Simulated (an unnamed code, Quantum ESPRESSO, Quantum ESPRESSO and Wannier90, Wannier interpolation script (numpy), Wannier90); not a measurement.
# FeNi: intrinsic Hall effects

How large a transverse current does the Berry curvature of FeNi drive, and how does it follow the filling?

Calculated with Quantum ESPRESSO and Wannier90; PBE, plane waves, spinors with spin–orbit coupling; Wannier interpolation.

**1. The starting structure**

Symmetry: R-3m, No. 166, trigonal system. Conventional cell: a = 2.516 Å, b = 2.516 Å, c = 12.395 Å, α = 90.00°, β = 90.00°, γ = 120.00°. Nearest to Fe lie 6 Fe at 2.52 Å and 6 Ni at 2.53 Å. Nearest to Ni lie 6 Ni at 2.52 Å and 6 Fe at 2.53 Å. Farther neighbours are not listed.

Coordinates:

```cif
data_structure
_symmetry_space_group_name_H-M 'R-3m:H'
_symmetry_Int_Tables_number 166
_cell_length_a 2.5159
_cell_length_b 2.5159
_cell_length_c 12.3949
_cell_angle_alpha 90.000
_cell_angle_beta 90.000
_cell_angle_gamma 120.000
_cell_volume 67.94
loop_
_atom_site_label
_atom_site_type_symbol
_atom_site_symmetry_multiplicity
_atom_site_Wyckoff_symbol
_atom_site_fract_x
_atom_site_fract_y
_atom_site_fract_z
_atom_site_occupancy
Fe1 Fe 3 a 0.00000 0.00000 0.00000 1
Ni1 Ni 3 b 0.66667 0.33333 0.83333 1
```

The cell is taken from the Materials Project. The cell comes from a database of computed structures and need not be a phase that has been made.

**2. The state with spin–orbit coupling**

Anomalous and spin Hall currents need spin–orbit coupling here, so the states are spinors from the start. The run fixes the density and the energy scale for the windows of the Wannier step. With the coupling on, the direction of the moments lowers the symmetry and decides which components may be finite.

Starting order: parallel moments, majority spin along (0.00, 0.00, 1.00).

scf.in reads:

```
&control
  calculation = 'scf', prefix = 'w', outdir = './tmp', pseudo_dir = './pseudo'
/
&system
  ibrav = 0, nat = 2, ntyp = 2
  ecutwfc = 83
  occupations = 'smearing', smearing = 'fd', degauss = 0.003675
  nbnd = 55
  noncolin = .true., lspinorb = .true.
  starting_magnetization(1) = 0.262, angle1(1) = 0.0000, angle2(1) = 0.0000
  starting_magnetization(2) = 0.083, angle1(2) = 0.0000, angle2(2) = 0.0000
/
&electrons
  conv_thr = 1e-09, mixing_beta = 0.4, mixing_mode = 'plain', electron_maxstep = 100
/
CELL_PARAMETERS angstrom
 1.25793224 0.72626752 4.13164806
 -1.25793224 0.72626752 4.13164806
 0.00000000 -1.45253503 4.13164806
ATOMIC_SPECIES
 Fe 1.0 Fe.upf
 Ni 1.0 Ni.upf
ATOMIC_POSITIONS crystal
 Fe 0.00000000 0.00000000 0.00000000
 Ni 0.50000000 0.50000000 0.50000000
K_POINTS automatic
 10 10 10 0 0 0
```

Launch:

```sh
$ OMP_NUM_THREADS=1 mpirun -n 2 pw.x -nk 2 -in scf.in > scf.out
```

The program printed:

```text
[excerpt: banner, timings and solver notes left out]
Program PWSCF v.7.5 starts
     bravais-lattice index     =            0
     lattice parameter (alat)  =       8.2761  a.u.
     unit-cell volume          =     152.8358 (a.u.)^3
     number of atoms/cell      =            2
     number of atomic types    =            2
     number of electrons       =        34.00
     number of Kohn-Sham states=           55
     kinetic-energy cutoff     =      83.0000  Ry
     charge density cutoff     =     332.0000  Ry
     scf convergence threshold =      1.0E-09
     mixing beta               =       0.4000
     number of iterations used =            8  plain     mixing
     Exchange-correlation= PBE
                           (   1   4   3   4   0   0   0)
     Noncollinear calculation with spin-orbit
     celldm(1)=   8.276132  celldm(2)=   0.000000  celldm(3)=   0.000000
     celldm(4)=   0.000000  celldm(5)=   0.000000  celldm(6)=   0.000000
     crystal axes: (cart. coord. in units of alat)
               a(1) = (   0.287229   0.165832   0.943398 )
               a(2) = (  -0.287229   0.165832   0.943398 )
               a(3) = (   0.000000  -0.331664   0.943398 )
     reciprocal axes: (cart. coord. in units 2 pi/alat)
               b(1) = (  1.740770  1.005034  0.353333 )
               b(2) = ( -1.740770  1.005034  0.353333 )
               b(3) = (  0.000000 -2.010068  0.353333 )
     PseudoPot. # 1 for Fe read from file:
     ./pseudo/Fe.upf
     Pseudo is Norm-conserving + core correction, Zval = 16.0
     Generated using ONCVPSP code by D. R. Hamann
     PseudoPot. # 2 for Ni read from file:
     ./pseudo/Ni.upf
     Pseudo is Norm-conserving + core correction, Zval = 18.0
     Generated using ONCVPSP code by D. R. Hamann
     atomic species   valence    mass     pseudopotential
     Fe               16.00     1.00000     Fe( 1.00)
     Ni               18.00     1.00000     Ni( 1.00)
     12 Sym. Ops., with inversion, found
   Cartesian axes
     site n.     atom                  positions (alat units)
         1        Fe     tau(   1) = (   0.0000000   0.0000000   0.0000000  )
         2        Ni     tau(   2) = (   0.0000000   0.0000000   1.4150965  )
     number of k points=   116  Fermi-Dirac smearing, width (Ry)=  0.0037
     Number of k-points >= 100: set verbosity='high' to print them.
     Dense  grid:    15573 G-vectors     FFT dimensions: (  50,  50,  50)
     Estimated max dynamical RAM per process >     260.86 MB
[... cut ...]
     estimated scf accuracy    <          6.1E-09 Ry
     total magnetization       =     0.00     0.00     3.35 Bohr mag/cell
     absolute magnetization    =     3.62 Bohr mag/cell
     iteration # 12     ecut=    83.00 Ry     beta= 0.40
 ==============================================================================
     atom number    1 relative position :    0.0000   0.0000   0.0000
     charge :    14.497994  (integrated on a sphere of radius 0.237)
     magnetization :         -0.000000    0.000000    2.686746
     magnetization/charge:   -0.000000    0.000000    0.185318
     polar coord.: r, theta, phi [deg] :     2.686746    0.000000   90.000000
 ==============================================================================
 ==============================================================================
     atom number    2 relative position :    0.0000   0.0000   1.4151
     charge :    16.772035  (integrated on a sphere of radius 0.237)
     magnetization :         -0.000000    0.000000    0.748506
     magnetization/charge:   -0.000000    0.000000    0.044628
     polar coord.: r, theta, phi [deg] :     0.748506    0.000000   90.000002
 ==============================================================================
     End of self-consistent calculation
     Number of k-points >= 100: set verbosity='high' to print the bands.
     the Fermi energy is    18.3689 ev
!    total energy              =    -586.18025510 Ry
     estimated scf accuracy    <          5.6E-10 Ry
     smearing contrib. (-TS)   =      -0.00111988 Ry
     internal energy E=F+TS    =    -586.17913521 Ry
     The total energy is F=E-TS. E is the sum of the following terms:
     one-electron contribution =    -271.00752515 Ry
     hartree contribution      =     157.17021227 Ry
     xc contribution           =     -78.42929024 Ry
     ewald contribution        =    -393.91253209 Ry
     total magnetization       =    -0.00     0.00     3.35 Bohr mag/cell
     absolute magnetization    =     3.62 Bohr mag/cell
     convergence has been achieved in  12 iterations
     XML data file, charge density, pseudopotentials, collected wavefunctions
     Called by init_run:
     Called by electrons:
     Called by c_bands:
     Called by *egterg:
     Called by h_psi:
                                        0.00s GPU  (    2438 calls)
     General routines
     Parallel routines
=------------------------------------------------------------------------------=
   JOB DONE.
=------------------------------------------------------------------------------=
=------------------------------------------------------------------------------=
   JOB DONE.
=------------------------------------------------------------------------------=
```

The job ended after 9.2 min (2 MPI ranks of Arm Neoverse V2, shared host).

Read from the output:

```
Fermi energy           : 18.37 eV
magnetization          : 0, 0, 3.35 μB
absolute magnetization : 3.62 μB
```

Spin moment in the sphere by atom:

```csv
atom,x (μB),y (μB),z (μB),size
Fe1,0.00,0.00,2.69,2.69
Ni2,0.00,0.00,0.75,0.75
```

The run ends ferromagnetic, in the typed pattern.

**3. Reference path**

A path that lies mostly off the mesh serves as the test of the interpolation.

bands.in reads:

```
&control
  calculation = 'bands', prefix = 'w', outdir = './tmp', pseudo_dir = './pseudo', verbosity = 'low'
/
&system
  ibrav = 0, nat = 2, ntyp = 2
  ecutwfc = 83
  occupations = 'smearing', smearing = 'fd', degauss = 0.003675
  nbnd = 55
  noncolin = .true., lspinorb = .true.
  starting_magnetization(1) = 0.262, angle1(1) = 0.0000, angle2(1) = 0.0000
  starting_magnetization(2) = 0.083, angle1(2) = 0.0000, angle2(2) = 0.0000
/
&electrons
  conv_thr = 1e-09, mixing_beta = 0.4, mixing_mode = 'plain', electron_maxstep = 100, diago_full_acc = .true.
/
CELL_PARAMETERS angstrom
 1.25793224 0.72626752 4.13164806
 -1.25793224 0.72626752 4.13164806
 0.00000000 -1.45253503 4.13164806
ATOMIC_SPECIES
 Fe 1.0 Fe.upf
 Ni 1.0 Ni.upf
ATOMIC_POSITIONS crystal
 Fe 0.00000000 0.00000000 0.00000000
 Ni 0.50000000 0.50000000 0.50000000
K_POINTS crystal_b
6
 0.00000000 0.00000000 0.00000000 10
 0.50000000 0.50000000 0.50000000 10
 0.81273390 0.18726610 0.50000000 10
 0.50000000 -0.18726610 0.18726610 10
 0.50000000 -0.00000000 0.00000000 10
 0.00000000 0.00000000 0.00000000 10
```

Launch:

```sh
$ OMP_NUM_THREADS=1 mpirun -n 2 pw.x -nk 2 -in bands.in > bands.out
```

The program printed:

```text
[excerpt: banner, timings and solver notes left out]
[banner, memory and clock lines left out]
     bravais-lattice index     =            0
     lattice parameter (alat)  =       8.2761  a.u.
     unit-cell volume          =     152.8358 (a.u.)^3
     number of atoms/cell      =            2
     number of atomic types    =            2
     number of electrons       =        34.00
     number of Kohn-Sham states=           55
     kinetic-energy cutoff     =      83.0000  Ry
     charge density cutoff     =     332.0000  Ry
     Exchange-correlation= PBE
[...]
Error in routine cdiaghg (197):
     S matrix not positive definite
 %%%%%%%%%%%%%%%%%%%%%%%%%%%%%%%%%%%%%%%%%%%%%%%%%%%%%%%%%%%%%%%%%%%%%%%%%%%%%%
     stopping ...
MPI_ABORT was invoked on rank 0 in communicator MPI_COMM_WORLD
  Errorcode: 197
NOTE: invoking MPI_ABORT causes Open MPI to kill all MPI processes.
You may or may not see output from other processes, depending on
exactly when Open MPI kills them.
"abort". This may have caused other processes in the application to be
terminated by signals sent by prterun (as reported here).
"abort". This may have caused other processes in the application to be
terminated by signals sent by prterun (as reported here).
```

Run time: 59 s. Hardware: 2 MPI ranks.

The run ended with an error.

**4. Non-self-consistent run**

This interface needs every point of a uniform mesh, without symmetry, and many empty states for the outer window.

nscf.in reads:

```
&control
  calculation = 'nscf', prefix = 'w', outdir = './tmp', pseudo_dir = './pseudo', verbosity = 'low'
/
&system
  ibrav = 0, nat = 2, ntyp = 2
  ecutwfc = 83
  occupations = 'smearing', smearing = 'fd', degauss = 0.003675
  nbnd = 90
  noncolin = .true., lspinorb = .true.
  starting_magnetization(1) = 0.262, angle1(1) = 0.0000, angle2(1) = 0.0000
  starting_magnetization(2) = 0.083, angle1(2) = 0.0000, angle2(2) = 0.0000
  nosym = .true., noinv = .true.
/
&electrons
  conv_thr = 1e-09, mixing_beta = 0.4, mixing_mode = 'plain', electron_maxstep = 100, diago_full_acc = .true.
/
CELL_PARAMETERS angstrom
 1.25793224 0.72626752 4.13164806
 -1.25793224 0.72626752 4.13164806
 0.00000000 -1.45253503 4.13164806
ATOMIC_SPECIES
 Fe 1.0 Fe.upf
 Ni 1.0 Ni.upf
ATOMIC_POSITIONS crystal
 Fe 0.00000000 0.00000000 0.00000000
 Ni 0.50000000 0.50000000 0.50000000
K_POINTS crystal
216
 0.0000000000 0.0000000000 0.0000000000 0.00462963
 0.0000000000 0.0000000000 0.1666666667 0.00462963
 0.0000000000 0.0000000000 0.3333333333 0.00462963
 ... (the rest of the uniform mesh)
```

Launch:

```sh
$ OMP_NUM_THREADS=1 mpirun -n 2 pw.x -nk 2 -in nscf.in > nscf.out
```

The program printed:

```text
[excerpt: banner, timings and solver notes left out]
[banner, memory and clock lines left out]
     bravais-lattice index     =            0
     lattice parameter (alat)  =       8.2761  a.u.
     unit-cell volume          =     152.8358 (a.u.)^3
     number of atoms/cell      =            2
     number of atomic types    =            2
     number of electrons       =        34.00
     number of Kohn-Sham states=           90
     kinetic-energy cutoff     =      83.0000  Ry
     charge density cutoff     =     332.0000  Ry
[...]
new r_m :   0.2370 (alat units)  1.9611 (a.u.) for type    2
     The potential is recalculated from file :
     ./tmp/w.save/charge-density
     Starting wfcs are   40 randomized atomic wfcs +   50 random wfcs
     Band Structure Calculation
     End of band structure calculation
     Number of k-points >= 100: set verbosity='high' to print the bands.
     the Fermi energy is    18.3011 ev
     (compare with:    18.3689 eV, computed in scf)
     XML data file, pseudopotentials, collected wavefunctions
                                        0.00s GPU  (    3786 calls)
                                        0.00s GPU  (    3786 calls)
```

The job ended after 15 min (2 MPI ranks; 30 min of CPU time).

**5. The interface to Wannier90**

Overlaps between neighbouring points give spreads and the position operator; the spin matrices serve the spin current.

pw2wan.in reads:

```
&inputpp
  outdir = './tmp', prefix = 'w', seedname = 'w'
  write_mmn = .true., write_amn = .true., write_spn = .true., spn_formatted = .true.
/
```

Launch:

```sh
$ OMP_NUM_THREADS=1 mpirun -n 2 pw2wannier90.x -in pw2wan.in > pw2wannier90.out
```

The program printed:

```text
[excerpt: banner, timings and solver notes left out]
[banner, memory and clock lines left out]
     Reading nscf_save data
     ./tmp/w.save/
     IMPORTANT: XC functional enforced from input :
     Exchange-correlation= PBE
                           (   1   4   3   4   0   0   0)
     Any further DFT definition will be discarded
     Please, verify this is what you really want
     Reading collected, re-writing distributed wavefunctions
      Spin CASE ( non-collinear )
  Wannier mode is: standalone
  -----------------
  *** Reading nnkp
  -----------------
[...]
0.000000    0.000000    0.000000  1  1  1    1.000000
[... cut ...]
  *** Compute  A projections
  Number of local k points =      216
  AMN calculated
  ---------------
  *** Compute  M
  ---------------
  Number of local k points =      216
  MMN calculated
  ------------------
  *** Compute  Spin
  ------------------
  Number of local k points =      216
  SPIN calculated
  *** Orbital terms are not computed
  *** SHC terms are not computed
  ----------------
  *** Write bands
  ----------------
  *** Plot info is not printed
  *** Parity info is not printed
  ------------
  *** Stop pp
  ------------
     Internal routines:
     Internal routines:
```

Run time: 2.7 min. Hardware: 2 MPI ranks.

**6. Wannier90**

Wannier90 first disentangles the subspace, then fixes the gauge.

w.win reads:

```
num_wann = 36
num_bands = 74
exclude_bands = 1-16
dis_win_max = 67.17
dis_froz_max = 21.37
dis_num_iter = 200
dis_conv_tol = 1e-7
dis_mix_ratio = 0.8
num_iter = 200
conv_tol = 1e-6
conv_window = 4
num_print_cycles = 50
guiding_centres = true
spinors = true
spn_formatted = true
write_u_matrices = true
begin projections
f=0.000000,0.000000,0.000000:s;p;d
f=0.500000,0.500000,0.500000:s;p;d
end projections
begin unit_cell_cart
ang
 1.25793224 0.72626752 4.13164806
 -1.25793224 0.72626752 4.13164806
 0.00000000 -1.45253503 4.13164806
end unit_cell_cart
begin atoms_frac
Fe 0.00000000 0.00000000 0.00000000
Ni 0.50000000 0.50000000 0.50000000
end atoms_frac
mp_grid = 6 6 6
begin kpoints
 0.0000000000 0.0000000000 0.0000000000
 0.0000000000 0.0000000000 0.1666666667
 0.0000000000 0.0000000000 0.3333333333
 ... (the rest of the uniform mesh)
end kpoints
```

Launch:

```sh
$ OMP_NUM_THREADS=1 mpirun -n 2 wannier90.x w > wannier90.out
```

The program printed:

```text
[excerpt: banners, tables of k-points and intermediate centres left out]
                                    SYSTEM
                                    ------
                              Lattice Vectors (Ang)
                    a_1     1.257932   0.726268   4.131648
                    a_2    -1.257932   0.726268   4.131648
                    a_3     0.000000  -1.452535   4.131648
                   Unit Cell Volume:      22.64793  (Ang^3)
                        Reciprocal-Space Vectors (Ang^-1)
                    b_1     2.497426   1.441890   0.506915
                    b_2    -2.497426   1.441890   0.506915
                    b_3     0.000000  -2.883779   0.506915
 *----------------------------------------------------------------------------*
 |   Site       Fractional Coordinate          Cartesian Coordinate (Ang)     |
 +----------------------------------------------------------------------------+
 | fe   1   0.00000   0.00000   0.00000   |    0.00000   0.00000   0.00000    |
 | ni   1   0.50000   0.50000   0.50000   |    0.00000   0.00000   6.19747    |
 *----------------------------------------------------------------------------*
                                ------------
                                K-POINT GRID
                                ------------
             Grid size =  6 x  6 x  6      Total points =  216
 *---------------------------------- MAIN ------------------------------------*
 |  Number of Wannier Functions               :                36             |
 |  Number of Objective Wannier Functions     :                36             |
 |  Number of input Bloch states              :                74             |
[... cut ...]
  WF centre and spread    4  (  0.221730,  0.238115,  0.585082 )     0.94675727
  WF centre and spread    5  ( -0.614403,  0.024465, -0.095128 )     0.97876447
  WF centre and spread    6  ( -0.636186,  0.067770, -0.070805 )     0.99013924
  WF centre and spread    7  (  0.193326, -0.570657, -0.171222 )     0.96205675
  WF centre and spread    8  (  0.116155, -0.634586, -0.018723 )     0.98913871
  WF centre and spread    9  (  0.007262,  0.010026, -0.193056 )     0.62719729
  WF centre and spread   10  (  0.080857,  0.095011, -0.040118 )     0.67423764
  WF centre and spread   11  ( -0.053237,  0.004736,  0.058678 )     0.49823522
  WF centre and spread   12  ( -0.125894,  0.009522,  0.067414 )     0.61442598
  WF centre and spread   13  (  0.003488, -0.069438,  0.111903 )     0.55299327
  WF centre and spread   14  (  0.007650, -0.135241,  0.029971 )     0.62732636
  WF centre and spread   15  (  0.191394,  0.021011, -0.012059 )     0.63587793
  WF centre and spread   16  (  0.144766,  0.095441, -0.010193 )     0.71393241
  WF centre and spread   17  ( -0.083148, -0.020453, -0.004457 )     0.50890550
  WF centre and spread   18  ( -0.068279, -0.048085, -0.004117 )     0.54366458
  WF centre and spread   19  (  0.228480,  0.399664,  6.613426 )     0.92907304
  WF centre and spread   20  ( -0.309209,  0.498551,  6.393025 )     0.89406087
  WF centre and spread   21  (  0.157263,  0.179619,  5.622578 )     0.92518651
  WF centre and spread   22  ( -0.054218,  0.000400,  5.576256 )     0.92250028
  WF centre and spread   23  ( -0.606994,  0.027761,  6.223840 )     0.92361446
  WF centre and spread   24  (  0.598510,  0.087137,  6.315126 )     0.89306149
  WF centre and spread   25  (  0.135862, -0.576168,  6.377191 )     0.88946250
  WF centre and spread   26  ( -0.170803, -0.564334,  6.392974 )     0.87592210
  WF centre and spread   27  (  0.037727,  0.042268,  6.284428 )     0.52541907
  WF centre and spread   28  (  0.000322,  0.001268,  6.457761 )     0.62890797
  WF centre and spread   29  ( -0.066414,  0.002334,  6.180390 )     0.44272903
  WF centre and spread   30  (  0.030419, -0.001620,  6.136244 )     0.44692375
  WF centre and spread   31  (  0.003244, -0.108456,  6.076186 )     0.54143982
  WF centre and spread   32  ( -0.003578,  0.002831,  6.105004 )     0.47477215
  WF centre and spread   33  (  0.164882,  0.043103,  6.200139 )     0.57740581
  WF centre and spread   34  ( -0.192729,  0.027855,  6.202273 )     0.59004962
  WF centre and spread   35  ( -0.058871, -0.014902,  6.199460 )     0.43250247
  WF centre and spread   36  (  0.102880, -0.052054,  6.198124 )     0.50253219
  Sum of centres and spreads ( -0.013940, -0.013111,111.558925 )    26.17502889
         Spreads (Ang^2)       Omega I      =    19.811199405
        ================       Omega D      =     0.020601781
                               Omega OD     =     6.343227425
    Final Spread (Ang^2)       Omega Total  =    26.175028611
 Writing checkpoint file w.chk... done
 *---------------------------------------------------------------------------*
 |                               PLOTTING                                    |
 *---------------------------------------------------------------------------*
 *===========================================================================*
 *===========================================================================*
 All done: wannier90 exiting
```

Numbers from this step:

```
gauge-invariant spread : 19.81 Å²
diagonal spread        : 0.02060 Å²
off-diagonal spread    : 6.343 Å²
total spread           : 26.18 Å²
```

(Continued in part 2 of 2.)

[Logs and program files are shortened in this print: banners, set-up blocks, solver, clock and traceback lines can be left out without a mark of their own.]

[Logs are printed without paths, hosts, clocks, repeated set-up lines and the standing remarks that a program may print on its own settings, such as how far it seeks lower states.]

[Hosts, paths, dates, database ids (printed as entryN), source tags and the programs' standing remarks are cut or masked in the printed files.]

[Where a cell is said to come from a database of computed structures, the database is the Materials Project.]

[Lattice constants of own cells that a recipe calls measured were typed without a cited source.]
